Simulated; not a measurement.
# Bands by layer and vacuum level of bilayer Zn2In2S5, part 2 of 3

Aim: the bands that angle-resolved photoemission would see on bilayer Zn2In2S5, and the vacuum level.

DFT, PBEsol, plane-wave PAW, default files, scalar-relativistic (the session's first sound run).

So far, work function, upper face (eV): step 3 (relaxation) 3.81.

### Step 4. Bands by layer (continued)

Peaks of A(k,E) at the labelled points: for each region the eleven nearest the zero at most, each over 6 % of that point's highest, and the highest may be left out; weight and spread sum the levels within three half widths or 0.3 eV, so near peaks share levels. Peaks of the spectral function, the first 40 of 124 rows:

```
point  weight on  E (eV)  A (1/eV)  weight near the peak  rms spread of levels (eV)
    K      total   -2.44     4.419                     2                      0.104
    K      total   -1.86     4.387                     2                      0.095
    K      total    -1.7     4.421                     2                      0.095
    K      total   -1.28     4.089                     2                      0.125
    K      total   -1.04     3.935                     2                      0.125
    K      total   -0.12     3.433                     1                          0
    K      total    0.82     3.754                     2                       0.14
    K      total    1.08      3.77                     2                       0.14
    K      total    2.02     5.934                     3                       0.11
    K      total    2.18      5.04                     3                       0.11
    K      total    2.52     4.008                     1                          0
    K        top   -5.36     0.948                 0.496                      0.143
    K        top    -5.1         1                 0.591                      0.175
    K        top   -4.24     2.823                 0.883                      0.018
    K        top    0.82     2.534                 1.373                       0.14
    K        top    1.08     2.354                 1.373                       0.14
    K        top    2.22     0.564                 0.522                      0.164
    K        top    2.52     1.267                 0.376                          0
    K        top    3.78     0.843                 0.234                          0
    K        top    4.28     1.108                 0.347                      0.057
    K        top     4.6     1.833                 0.863                      0.137
    K     middle   -4.62     0.851                 0.216                      0.097
    K     middle   -4.28      1.52                 0.555                      0.123
    K     middle   -3.28     2.712                 1.162                      0.073
    K     middle   -2.44      0.92                  0.26                      0.047
    K     middle   -1.88     0.951                 0.321                      0.078
    K     middle   -1.02     2.484                 0.836                       0.07
    K     middle    1.96     1.679                 0.712                      0.083
    K     middle    3.38     0.506                 0.141                          0
    K     middle    4.26      0.49                 0.129                      0.015
    K     bottom   -5.54     7.416                 3.851                      0.094
    K     bottom   -5.12     3.716                 0.984                      0.006
    K     bottom   -4.56     1.641                 0.632                      0.129
    K     bottom    -4.3     0.967                 0.647                      0.151
    K     bottom   -3.14     1.301                 0.383                      0.038
    K     bottom   -2.64     2.518                 0.763                      0.001
    K     bottom   -1.68     0.626                 0.198                      0.076
    K     bottom   -1.28     0.745                 0.222                      0.064
    K     bottom   -0.12     3.036                 0.948                          0
    Γ      total   -2.32     10.57                     3                      0.015
```

The DOS has structure finer than the step of the table below, so its rows give means over 1 eV, whole bins alone (the curve runs from -18.7 to 4.47 eV). Peaks (eV: height): total -16.3: 24.6, -14.7: 28.9, -14.0: 30.1, -6.0: 26.3; S 3p -4.1: 11.7, -3.3: 9.58, -1.8: 10.5, -0.9: 8.17; Zn 3d -8.2: 17.4, -7.4: 17.8, -6.0: 19.5; S 3s -14.4: 4.52, -13.7: 5.65, -12.2: 5.34, -11.7: 5.68; In 5p 1.2: 1.44, 2.1: 1.57, 3.0: 2.48, 4.0: 3.85.

* holds the states left over by the projection beside any projected weight of its own. Table of DOS by E, zero at the Fermi level; means over each step; 7 of 9 lines; values in states/eV/cell:

```
E (eV)  total    S 3p    Zn 3d    S 3s   In 5p   In 5s    Zn 4s
   -18      0       0        0       0       0       0        0
   -17   3.31  0.0291  0.00119   0.349  0.0533  0.0115  0.00654
   -16   15.0   0.116  0.00362   0.587  0.0781  0.0316   0.0183
   -15   14.5   0.102   0.0217    1.64   0.193   0.178    0.132
   -14   14.6   0.112   0.0726    3.81   0.650   0.297    0.164
   -13   4.46  0.0464   0.0568    2.90   0.723   0.172   0.0924
   -12   5.61  0.0735    0.143    4.21   0.401  0.0502    0.319
   -11   2.58  0.0232   0.0937    2.11  0.0691  0.0182    0.122
   -10      0       0        0       0       0       0        0
    -9   2.26   0.281     1.86  0.0109  0.0251  0.0604   0.0147
    -8   15.5    1.87     12.4   0.148   0.168   0.743    0.110
    -7   9.15    2.45     4.89   0.252   0.171   0.941    0.390
    -6   21.1    4.07     15.0   0.327   0.425   0.725    0.497
    -5   11.6    5.71     3.63   0.354    1.02   0.329    0.373
    -4   12.1    9.36    0.585   0.288    1.10   0.159    0.365
    -3   9.63    7.76    0.381   0.209   0.716  0.0852    0.243
    -2   8.76    7.55    0.303   0.147   0.369  0.0453   0.0931
    -1   7.12    6.27    0.277  0.0992   0.141  0.0588   0.0592
     0   4.19    3.06    0.127   0.136   0.160   0.504   0.0411
     1   4.17    1.34  0.00958   0.276   0.845    1.00    0.226
     2   6.28    1.86   0.0154   0.283    1.12    1.38    0.491
     3   6.49    1.29   0.0121   0.322    1.74   0.568    0.729
```

Simulated valence spectra by photon energy, shown to 13 eV, since a deeper line would dwarf them at some energies; the 100 % can be that line's tail at the edge; this run's widths, added to any smearing of the DOS itself: Gaussian 0.2 eV, Lorentzian 0.1 eV plus 0.05 an eV of depth. Intensity against binding energy, zero at the Fermi level; values in % of the maximum within 13 eV:

```
binding energy (eV)  21.2 eV  100 eV  900 eV  1486.7 eV  5950 eV
               -1.0     1.10   0.647   0.936       1.13     1.37
               -0.5     1.85   0.896    1.23       1.47     1.82
                0.0     20.6    6.11    7.04       8.57     12.2
                0.5     17.4    5.45    6.53       7.84     10.4
                1.0     38.2    9.74    12.6       15.1     18.2
                1.5     37.4    9.72    12.6       15.1     17.8
                2.0     42.0    11.0    14.1       17.0     21.2
                2.5     40.8    11.5    14.1       17.1     23.0
                3.0     49.7    15.3    16.8       20.2     27.6
                3.5     65.5    22.5    20.9       24.6     32.6
                4.0     91.9    36.7    27.0       30.9     39.5
                4.5     82.0    36.4    27.9       31.7     41.0
                5.0     64.4    40.9    37.0       39.9     45.1
                5.5     73.8    87.3    84.5       85.0     67.5
                6.0     65.8    97.5    98.2       98.2     76.3
                6.5     42.1    55.9    57.6       59.0     54.8
                7.0     33.9    39.7    41.0       43.0     46.7
                7.5     47.2    74.8    75.3       75.9     63.6
                8.0     40.3    68.3    68.7       68.7     53.1
                8.5     33.2    57.4    58.0       57.8     41.5
                9.0     10.2    17.1    18.9       19.8     17.4
                9.5     4.10    6.97    9.55       11.0     12.7
               10.0     2.38    4.41    7.86       9.93     14.3
               10.5     1.62    3.77    8.88       12.2     21.7
               11.0        -    4.82    14.3       21.4     46.8
               11.5        -    6.03    20.8       32.0     73.5
               12.0        -    6.30    24.1       37.1     82.3
               12.5        -    6.34    27.3       41.3     84.2
```

Maxima picked by a test of local sharpness, so broad peaks and shoulders can be missing; peaks within 0.45 eV of a curve's cut are left out. Valence peaks, by row:

```
photon energy (eV)  binding energy (eV)  height (% of the maximum within 13 eV)  main shell  its share (%)
              21.2                  7.6                                   48.23       Zn 3d          52.02
              21.2                  5.6                                   75.43        S 3p          57.34
              21.2                 4.15                                     100        S 3p          94.08
              21.2                  2.4                                   41.09        S 3p          94.52
              21.2                 1.85                                   45.83        S 3p          95.93
              21.2                 0.95                                   38.41        S 3p          96.48
              21.2                  0.1                                   28.02        S 3p          96.36
               100                16.35                                      45       In 4d          93.98
               100                14.55                                   21.19       In 4d          60.82
               100                  8.2                                   69.77       Zn 3d          90.54
               100                  7.6                                   76.96       Zn 3d          87.89
               100                 5.85                                     100       Zn 3d          87.39
               100                  4.2                                   41.59        S 3p          78.46
               100                 1.85                                   11.81        S 3p          72.35
               100                  0.1                                   8.086        S 3p          70.92
               900                 16.3                                   192.8       In 4d          98.18
               900                14.75                                   143.2       In 4d          92.77
               900                  8.2                                   70.35       Zn 3d          90.76
               900                  7.6                                   77.39       Zn 3d          88.35
               900                  5.9                                     100       Zn 3d          88.88
               900                  4.2                                   29.21        S 3p          57.54
               900                 1.85                                   15.17        S 3p          66.86
               900                  0.1                                    9.33        S 3p          65.15
              1487                 16.3                                   248.4       In 4d          97.81
              1487                14.75                                   206.6       In 4d          92.13
              1487                  8.2                                   69.91       Zn 3d          87.27
              1487                  7.6                                   77.91       Zn 3d          83.85
              1487                  5.9                                     100       Zn 3d          84.92
              1487                  4.2                                   33.22        S 3p          54.83
              1487                 1.85                                   18.29        S 3p          66.14
              1487                  0.1                                   11.34        S 3p          63.46
              5950                 16.2                                   268.9       In 4d          94.39
              5950                15.65                                   259.3       In 4d           92.5
              5950                 14.7                                   287.1       In 4d          83.61
              5950                  7.6                                   64.79       Zn 3d          50.01
              5950                  5.9                                   77.43       Zn 3d          54.41
              5950                 4.25                                   42.15        S 3p          36.03
              5950                 1.85                                   22.32        S 3p          54.17
              5950                 0.95                                   18.34        S 3p          56.29
              5950                  0.1                                   15.99        S 3p          44.46
```

From the Fermi level. Planar mean, electrostatic potential against z:

z (Å), planar mean, electrostatic potential (eV) and a bar from the least value:
```
        0        5.2 ###########################
        1        6.0 ############################
        2        6.7 #############################
        3        7.0 ##############################
        4        7.0 ##############################
        5        7.0 ##############################
        6        7.0 ##############################
        7        5.4 ###########################
        8       -7.1 #####
        9       -2.4 #############
       10        4.2 #########################
       11       -4.1 ##########
       12       -7.1 #####
       13       -4.4 ##########
       14       -3.3 ############
       15        2.4 ######################
       16       -7.4 #####
       17       -6.0 #######
       18        1.3 ####################
       19       -8.0 ####
       20      -10.1 
       21       -0.3 #################
       22        3.3 #######################
       23       -8.5 ###
       24       -1.8 ##############
       25        3.0 #######################
       26       -5.4 ########
       27       -8.2 ###
       28       -4.7 #########
       29       -3.5 ############
       30        0.9 ###################
       31       -9.0 ##
       32       -5.9 #######
       33        0.2 ##################
       34       -9.4 #
       35       -9.6 #
       36       -0.9 ################
       37        3.5 ########################
       38        3.7 ########################
       39        3.7 ########################
       40        3.7 ########################
       41        3.7 ########################
       42        4.5 ##########################
```

The intensity has structure finer than the step of the table below, so its rows give means over 1 eV, whole bins alone (the curve runs from -18.7 to 1.38 eV). Peaks (eV: height): S K-beta -4.0: 99.9; S K-beta, E along x -3.5: 101; S K-beta, E along y -3.5: 101; S K-beta, E along z -4.1: 104; S L2,3 -11.7: 99.9.

Shapes are the site's partial DOS without matrix elements, which overweights lines from ligand s bands. The intensity by emission energy less the core level's binding energy, zero at the Fermi level; means over each step; values in % of the unpolarised maximum:

```
emission energy less the core level's binding energy (eV)  S K-beta  S K-beta, E along x  S K-beta, E along y  S K-beta, E along z  S L2,3  Zn L-alpha
                                                      -18     0.577                0.552                0.552                0.627    3.93       0.549
                                                      -17     0.966                0.893                0.893                 1.11    11.8       0.686
                                                      -16      1.47                 1.42                 1.42                 1.58    22.1       0.897
                                                      -15      1.76                 1.76                 1.76                 1.77    46.8        1.27
                                                      -14      1.88                 1.88                 1.88                 1.88    83.9        1.83
                                                      -13      1.81                 1.73                 1.73                 1.99    84.7        2.48
                                                      -12      2.11                 1.91                 1.91                 2.49    95.7        3.65
                                                      -11      2.45                 2.34                 2.34                 2.65    58.1        5.36
                                                      -10      3.65                 3.64                 3.64                 3.66    10.8        10.2
                                                       -9      8.91                 8.96                 8.96                 8.80    4.91        35.1
                                                       -8      21.3                 21.5                 21.5                 21.0    6.10        77.7
                                                       -7      33.1                 33.8                 33.8                 31.9    8.12        69.1
                                                       -6      48.5                 48.9                 48.9                 47.6    9.78        92.1
                                                       -5      71.1                 69.4                 69.4                 74.7    10.4        48.3
                                                       -4      97.5                 96.7                 96.7                 99.2    8.62        15.8
                                                       -3      91.3                 95.8                 95.8                 82.2    6.50        8.55
                                                       -2      85.9                 92.8                 92.8                 72.1    4.65        5.78
                                                       -1      70.8                 69.7                 69.7                 72.7    3.28        4.32
                                                        0      32.5                 22.8                 22.8                 49.8    1.82        2.52
```

Sums over each group's atoms; left-over states aren't shared out by site. Site centres, by row:

```
       group  element  shell  occupied states  centre of occupied part (eV)  centre up to the window's top (eV)
     layer 1        S     3s            1.696                        -13.51                              -11.56
     layer 1        S     3p            4.544                        -5.165                              -3.779
     layer 2       In     5s            1.074                        -8.206                              -4.304
     layer 2       In     5p            1.536                        -8.237                             -0.8608
     layer 2       In     4d            9.984                        -16.23                              -16.21
     layer 3        S     3s            1.785                         -13.9                              -12.54
     layer 3        S     3p            4.979                         -5.34                              -4.344
other layers       Zn     4s            3.019                        -7.331                              -2.736
other layers       Zn     3d            39.84                        -6.749                              -6.732
other layers        S     3s            14.02                        -11.85                              -10.79
other layers        S     3p            38.38                        -3.307                              -2.689
other layers       In     5s            2.914                        -7.462                              -2.936
other layers       In     5p            4.808                         -7.14                              -2.454
other layers       In     4d            29.97                        -14.71                               -14.7
```

Window up to 4.5 eV. Shell moments, by row:

```
element  shell  occupied states an atom  centre of occupied part (eV)  rms width of occupied part (eV)  centre up to the window's top (eV)  rms width up to the window's top (eV)
      S     3s                     1.75                        -12.22                            2.996                              -11.05                                  4.933
      S     3p                    4.791                        -3.695                            2.299                              -2.977                                  2.913
     In     5s                   0.9971                        -7.662                            3.485                              -3.283                                  5.358
     In     5p                    1.586                        -7.406                            4.589                              -1.892                                  6.148
     In     4d                    9.988                        -15.09                            1.423                              -15.08                                  1.493
     Zn     4s                   0.7547                        -7.331                            3.897                              -2.736                                  5.938
     Zn     3d                    9.961                        -6.749                            1.503                              -6.732                                  1.549
     Zn    4p*                   0.2719                        -3.382                            2.214                               2.476                                  2.508
```

Run time: 2.8 min on 4 threads of Arm Neoverse V2, shared host (SCF, states at listed k-points and DOS, PBEsol, Zn2In2S5, 18 atoms, k-mesh 12×12×1, cutoff 420 eV).

(Continued in part 3 of 3.)

[Logs are printed without paths, hosts, clocks, repeated set-up lines and the standing remarks that a program may print on its own settings, such as how far it seeks lower states.]

[Hosts, paths, dates, database ids (printed as entryN), source tags and the programs' standing remarks are cut or masked in the printed files.]

[Maps of the electrostatic potential energy from the program leave out the sawtooth potential of an applied field or a dipole correction, so their vacuum need not be flat; work functions include it.]
